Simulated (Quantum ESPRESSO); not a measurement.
## AgBr (Fm-3m): interpolated phonons against the q mesh

Aim: what coarser q meshes make of the phonon bands of AgBr (Fm-3m).

Method: DFT LDA, scalar-relativistic, plane waves, JTH PAW pseudopotentials, in Quantum ESPRESSO 7.5.

The database entry behind the starting cell differs from later determinations by our own check (about 0.6 % short of the room-temperature cell), so it need not match the best structure at ambient conditions.

**1. The starting structure**

It takes space group Fm-3m (No. 225, cubic). Conventional cell: a = 5.740 Å, b = 5.740 Å, c = 5.740 Å, α = 90.00°, β = 90.00°, γ = 90.00°. Nearest to Ag lie 6 Br at 2.87 Å. Nearest to Br lie 6 Ag at 2.87 Å. Farther neighbours and most contacts between anions are not listed.

**2. A probe with smearing**

A cheap run with smearing and empty bands tells whether the crystal has a gap, which decides between fixed occupations and smearing later on.

probe.in

```
 &control
    calculation='scf',
    prefix='x',
    outdir='./tmp',
    pseudo_dir='./pseudo',
    tprnfor=.true.,
    tstress=.true.,
    verbosity='high',
 /
 &system
    ibrav=2,
    celldm(1)=10.84759487,
    nat=2,
    ntyp=2,
    ecutwfc=40.0,
    ecutrho=200.0,
    occupations='smearing',
    smearing='gaussian',
    degauss=0.01,
 /
 &electrons
    conv_thr=1.0d-07,
    mixing_beta=0.7,
    electron_maxstep=100,
 /
ATOMIC_SPECIES
 Ag    107.8682  Ag.upf
 Br     79.9040  Br.upf
ATOMIC_POSITIONS crystal
 Ag     0.000000000   0.000000000   0.000000000
 Br     0.500000000   0.500000000   0.500000000
K_POINTS automatic
 6 6 6 0 0 0
```

On the command line:

```console
OMP_NUM_THREADS=1 mpirun -n 4 pw.x -nk 4 -in probe.in > probe.out
```

Log:

```text
[banners, grids, parts of the stress and lines that vanish by symmetry left out]
Program PWSCF v.7.5
     file Ag.upf: wavefunction(s)  0S 5P 0P 4D 0D renormalized
     file Br.upf: wavefunction(s)  4S 0S 4P 0P renormalized
[...]
kinetic-energy cutoff     =      40.0000  Ry
     charge density cutoff     =     200.0000  Ry
     scf convergence threshold =      1.0E-07
[...]
Exchange-correlation= SLA PW NOGX NOGC
                           (   1   4   0   0   0   0   0)
[...]
48 Sym. Ops., with inversion, found
[...]
(     0          1          0      )
                  (     0          0          1      )
[...]
(  0.0000000  1.0000000  0.0000000 )
                  (  0.0000000  0.0000000  1.0000000 )
[...]
(     1          0         -1      )
[...]
(  0.0000000 -1.0000000  0.0000000 )
[...]
(     0          1         -1      )
                  (     0          1          0      )
[...]
( -1.0000000  0.0000000  0.0000000 )
                  (  0.0000000  1.0000000  0.0000000 )
[...]
number of k points=    16  Gaussian smearing, width (Ry)=  0.0100
[...]
End of self-consistent calculation
[...]
the Fermi energy is     6.6707 ev
!    total energy              =    -543.24215329 Ry
[...]
convergence has been achieved in   7 iterations
[...]
atom    1 type  1   force =     0.00000000    0.00000000   -0.00000000
     atom    2 type  2   force =     0.00000000    0.00000000    0.00000000
[...]
Total force =     0.000000     Total SCF correction =     0.000000
[...]
total   stress  (Ry/bohr**3)                   (kbar)     P=      -41.62
[...]
XML data file, charge density, pseudopotentials, collected wavefunctions

   JOB DONE.
```

It took 2.4 s on 4 MPI ranks of Intel Xeon 6975P-C (Granite Rapids), shared host; 8.6 s of CPU time.

This step gave:

- volume per atom: 23.64 Å³
- pressure: -4.162 GPa
- gap on the k-mesh: 0.3711 eV

A gap of 0.37 eV opens on this mesh, so the crystal is taken as an insulator; the start stands at -4.2 GPa.

**3. Relaxing the cell and atoms**

Frequencies change by per cents with a per cent of volume, so the structure is first brought to rest at this level of theory.

relax.in

```
 &control
    calculation='vc-relax',
    prefix='x',
    outdir='./tmp',
    pseudo_dir='./pseudo',
    tprnfor=.true.,
    tstress=.true.,
    forc_conv_thr=2.0d-05,
    etot_conv_thr=1.0d-07,
    nstep=40,
 /
 &system
    ibrav=2,
    celldm(1)=10.84759487,
    nat=2,
    ntyp=2,
    ecutwfc=40.0,
    ecutrho=200.0,
    occupations='fixed',
    nbnd=11,
 /
 &electrons
    conv_thr=1.0d-11,
    mixing_beta=0.7,
    electron_maxstep=100,
 /
 &ions
 /
 &cell
    press_conv_thr=0.1,
 /
ATOMIC_SPECIES
 Ag    107.8682  Ag.upf
 Br     79.9040  Br.upf
ATOMIC_POSITIONS crystal
 Ag     0.000000000   0.000000000   0.000000000
 Br     0.500000000   0.500000000   0.500000000
K_POINTS automatic
 10 10 10 0 0 0
```

On the command line:

```console
OMP_NUM_THREADS=1 mpirun -n 4 pw.x -nk 4 -in relax.in > relax.out
```

Log:

```text
[banners, grids, parts of the stress and lines that vanish by symmetry left out]
[banner, memory and clock lines left out]
Program PWSCF v.7.5

[...]
kinetic-energy cutoff     =      40.0000  Ry
     charge density cutoff     =     200.0000  Ry
     scf convergence threshold =      1.0E-11
[...]
energy convergence thresh.=      1.0E-07
     force convergence thresh. =      2.0E-05
     press convergence thresh. =      1.0E-01
     Exchange-correlation= SLA PW NOGX NOGC
                           (   1   4   0   0   0   0   0)
[...]
48 Sym. Ops., with inversion, found
[...]
number of k points=    47
[...]
End of self-consistent calculation
[...]
highest occupied, lowest unoccupied level (ev):     6.4365    6.8083
!    total energy              =    -543.24228532 Ry
[...]
convergence has been achieved in  11 iterations
[...]
atom    1 type  1   force =     0.00000000    0.00000000    0.00000000
     atom    2 type  2   force =     0.00000000    0.00000000    0.00000000
     Total force =     0.000000     Total SCF correction =     0.000000
[...]
total   stress  (Ry/bohr**3)                   (kbar)     P=      -42.06
[...]
number of bfgs steps    =   0
[...]
CELL_PARAMETERS (alat= 10.84759487)
[...]
ATOMIC_POSITIONS (crystal)
Ag               0.0000000000        0.0000000000        0.0000000000
Br               0.5000000000        0.5000000000        0.5000000000
[...]
New effective cutoffs (rho, wfc):  202.85   40.57
[...]
End of self-consistent calculation
[...]
highest occupied, lowest unoccupied level (ev):     6.7736    7.1428
!    total energy              =    -543.24402314 Ry
[...]
convergence has been achieved in  12 iterations
[...]
atom    1 type  1   force =    -0.00000000   -0.00000000    0.00000000
     atom    2 type  2   force =     0.00000000    0.00000000   -0.00000000
     Total force =     0.000000     Total SCF correction =     0.000000
[...]
total   stress  (Ry/bohr**3)                   (kbar)     P=      -32.96
[...]
number of bfgs steps    =   1
[...]
CELL_PARAMETERS (alat= 10.84759487)
[...]
ATOMIC_POSITIONS (crystal)
Ag               0.0000000000       -0.0000000000       -0.0000000000
Br               0.5000000000        0.5000000000        0.5000000000
[...]
New effective cutoffs (rho, wfc):  207.30   41.46
[...]
End of self-consistent calculation
[...]
highest occupied, lowest unoccupied level (ev):     7.2992    7.6690
!    total energy              =    -543.24573718 Ry
[...]
convergence has been achieved in  15 iterations
[...]
atom    1 type  1   force =     0.00000000    0.00000000    0.00000000
     atom    2 type  2   force =    -0.00000000   -0.00000000   -0.00000000
     Total force =     0.000000     Total SCF correction =     0.000000
[...]
total   stress  (Ry/bohr**3)                   (kbar)     P=      -16.83
[...]
number of bfgs steps    =   2
[...]
CELL_PARAMETERS (alat= 10.84759487)
[...]
ATOMIC_POSITIONS (crystal)
[...]
New effective cutoffs (rho, wfc):  211.90   42.38
[...]
End of self-consistent calculation
[...]
highest occupied, lowest unoccupied level (ev):     7.8494    8.2256
!    total energy              =    -543.24622990 Ry
[...]
convergence has been achieved in  15 iterations
[...]
atom    1 type  1   force =     0.00000000    0.00000000    0.00000000
     atom    2 type  2   force =    -0.00000000    0.00000000   -0.00000000
     Total force =     0.000000     Total SCF correction =     0.000000
[...]
total   stress  (Ry/bohr**3)                   (kbar)     P=        2.71
[...]
number of bfgs steps    =   3
[...]
CELL_PARAMETERS (alat= 10.84759487)
[...]
ATOMIC_POSITIONS (crystal)
[...]
New effective cutoffs (rho, wfc):  211.27   42.25
[...]
End of self-consistent calculation
[...]
highest occupied, lowest unoccupied level (ev):     7.7731    8.1480
!    total energy              =    -543.24624120 Ry
[...]
convergence has been achieved in  12 iterations
[...]
atom    1 type  1   force =    -0.00000000    0.00000000   -0.00000000
     atom    2 type  2   force =    -0.00000000   -0.00000000    0.00000000
     Total force =     0.000000     Total SCF correction =     0.000000
[...]
total   stress  (Ry/bohr**3)                   (kbar)     P=       -0.17
[...]
number of bfgs steps    =   4
[...]
CELL_PARAMETERS (alat= 10.84759487)
[...]
ATOMIC_POSITIONS (crystal)
[...]
New effective cutoffs (rho, wfc):  211.30   42.26
[...]
End of self-consistent calculation
[...]
highest occupied, lowest unoccupied level (ev):     7.7776    8.1526
!    total energy              =    -543.24624124 Ry
[...]
convergence has been achieved in  12 iterations
[...]
atom    1 type  1   force =    -0.00000000   -0.00000000   -0.00000000
     atom    2 type  2   force =     0.00000000    0.00000000    0.00000000
     Total force =     0.000000     Total SCF correction =     0.000000
[...]
total   stress  (Ry/bohr**3)                   (kbar)     P=        0.00
[...]
bfgs converged in   6 scf cycles and   5 bfgs steps
[...]
End of BFGS Geometry Optimization
     Final enthalpy           =    -543.2462412449 Ry
     File ./tmp/x.bfgs deleted, as requested
[...]
CELL_PARAMETERS (alat= 10.84759487)
[...]
ATOMIC_POSITIONS (crystal)
Ag              -0.0000000000       -0.0000000000        0.0000000000
Br               0.5000000000        0.5000000000        0.5000000000
[...]
Final scf calculation at the relaxed structure.
[...]
kinetic-energy cutoff     =      40.0000  Ry
     charge density cutoff     =     200.0000  Ry
     scf convergence threshold =      1.0E-13
[...]
press convergence thresh. =      1.0E-01
     Exchange-correlation= SLA PW NOGX NOGC
                           (   1   4   0   0   0   0   0)
[...]
48 Sym. Ops., with inversion, found
[...]
number of k points=    47
[...]
c_bands:  1 eigenvalues not converged
[...]
End of self-consistent calculation
[...]
highest occupied, lowest unoccupied level (ev):     7.7777    8.1527
!    total energy              =    -543.24618535 Ry
[...]
convergence has been achieved in  13 iterations
[...]
atom    1 type  1   force =     0.00000000    0.00000000    0.00000000
     atom    2 type  2   force =     0.00000000    0.00000000   -0.00000000
     Total force =     0.000000     Total SCF correction =     0.000000
[...]
total   stress  (Ry/bohr**3)                   (kbar)     P=        0.33
[...]
XML data file, charge density, pseudopotentials, collected wavefunctions
```

It took 17 s on 4 MPI ranks; 69 s of CPU time.

Relaxation path:

```tsv
step	energy less that of the first step (eV)	largest force (eV/Å)	pressure (GPa)	volume (Å³)
1	0.0000	0.0000	-4.21	47.29
2	-0.0236	0.0000	-3.30	46.28
3	-0.0470	0.0000	-1.68	44.80
4	-0.0537	0.0000	0.27	43.35
5	-0.0538	0.0000	-0.02	43.54
6	-0.0538	0.0000	0.00	43.53
7	-0.0531	0.0000	0.03	43.53
```

```tsv
conventional cell, symmetrised	before	after	change
a (Å)	5.740	5.584	-2.7 %
b (Å)	5.740	5.584	-2.7 %
c (Å)	5.740	5.584	-2.7 %
volume (Å³/atom)	23.64	21.77	-7.9 %
```

Final coordinates:

```
Ag Br
1.0
    -2.79204    0.00000    2.79204
     0.00000    2.79204    2.79204
    -2.79204    2.79204    0.00000
Ag Br
1 1
Direct
  0.00000 0.00000 0.00000
  0.50000 0.50000 0.50000
```

The last row of the table of steps is pw.x's closing run on a basis chosen anew for the final cell, so its energy can jump.

This step gave:

```yaml
volume_per_atom: 21.77 Å³
pressure: 0.033 GPa
gap_on_the_k_mesh: 0.3750 eV
```

The volume changes by -7.9 % from the cell with which this run began.

**4. Self-consistent run for the response**

The response is built on this ground state, so it is converged far tighter than an energy would need. With a gap, occupations are fixed, which also allows the response to an electric field.

scf.in

```
 &control
    calculation='scf',
    prefix='x',
    outdir='./tmp',
    pseudo_dir='./pseudo',
    tprnfor=.true.,
    tstress=.true.,
 /
 &system
    ibrav=2,
    celldm(1)=10.55238094,
    nat=2,
    ntyp=2,
    ecutwfc=40.0,
    ecutrho=200.0,
    occupations='fixed',
    nbnd=11,
 /
 &electrons
    conv_thr=1.0d-12,
    mixing_beta=0.7,
    electron_maxstep=100,
 /
ATOMIC_SPECIES
 Ag    107.8682  Ag.upf
 Br     79.9040  Br.upf
ATOMIC_POSITIONS crystal
 Ag     0.000000000   0.000000000   0.000000000
 Br     0.500000000   0.500000000   0.500000000
K_POINTS automatic
 12 12 12 0 0 0
```

On the command line:

```console
OMP_NUM_THREADS=1 mpirun -n 4 pw.x -nk 4 -in scf.in > scf.out
```

Log:

```text
[banners, grids, parts of the stress and lines that vanish by symmetry left out]
[banner, memory and clock lines left out]
Program PWSCF v.7.5

[...]
kinetic-energy cutoff     =      40.0000  Ry
     charge density cutoff     =     200.0000  Ry
     scf convergence threshold =      1.0E-12
[...]
Exchange-correlation= SLA PW NOGX NOGC
                           (   1   4   0   0   0   0   0)
[...]
48 Sym. Ops., with inversion, found
[...]
number of k points=    72
[...]
End of self-consistent calculation
[...]
highest occupied, lowest unoccupied level (ev):     7.7776    8.1527
!    total energy              =    -543.24618731 Ry
[...]
convergence has been achieved in  10 iterations
[...]
atom    1 type  1   force =    -0.00000000   -0.00000000    0.00000000
     atom    2 type  2   force =     0.00000000   -0.00000000    0.00000000
     Total force =     0.000000     Total SCF correction =     0.000000
[...]
total   stress  (Ry/bohr**3)                   (kbar)     P=        0.32
[...]
XML data file, charge density, pseudopotentials, collected wavefunctions
```

Elapsed: 4.3 s, on 4 MPI ranks; 16 s of CPU time.

Read from the output:

* pressure: 0.032 GPa
* gap on the k-mesh: 0.3751 eV

The cell stands at 0.032 GPa, close enough for phonons.

[end of part 1 of 4]

[Host names and launcher messages were left out of these logs when they were recorded.]

[Logs are printed without paths, hosts, clocks, repeated set-up lines and the standing remarks that a program may print on its own settings, such as how far it seeks lower states.]

[Hosts, paths, dates, database ids (printed as entryN), source tags and the programs' standing remarks are cut or masked in the printed files.]
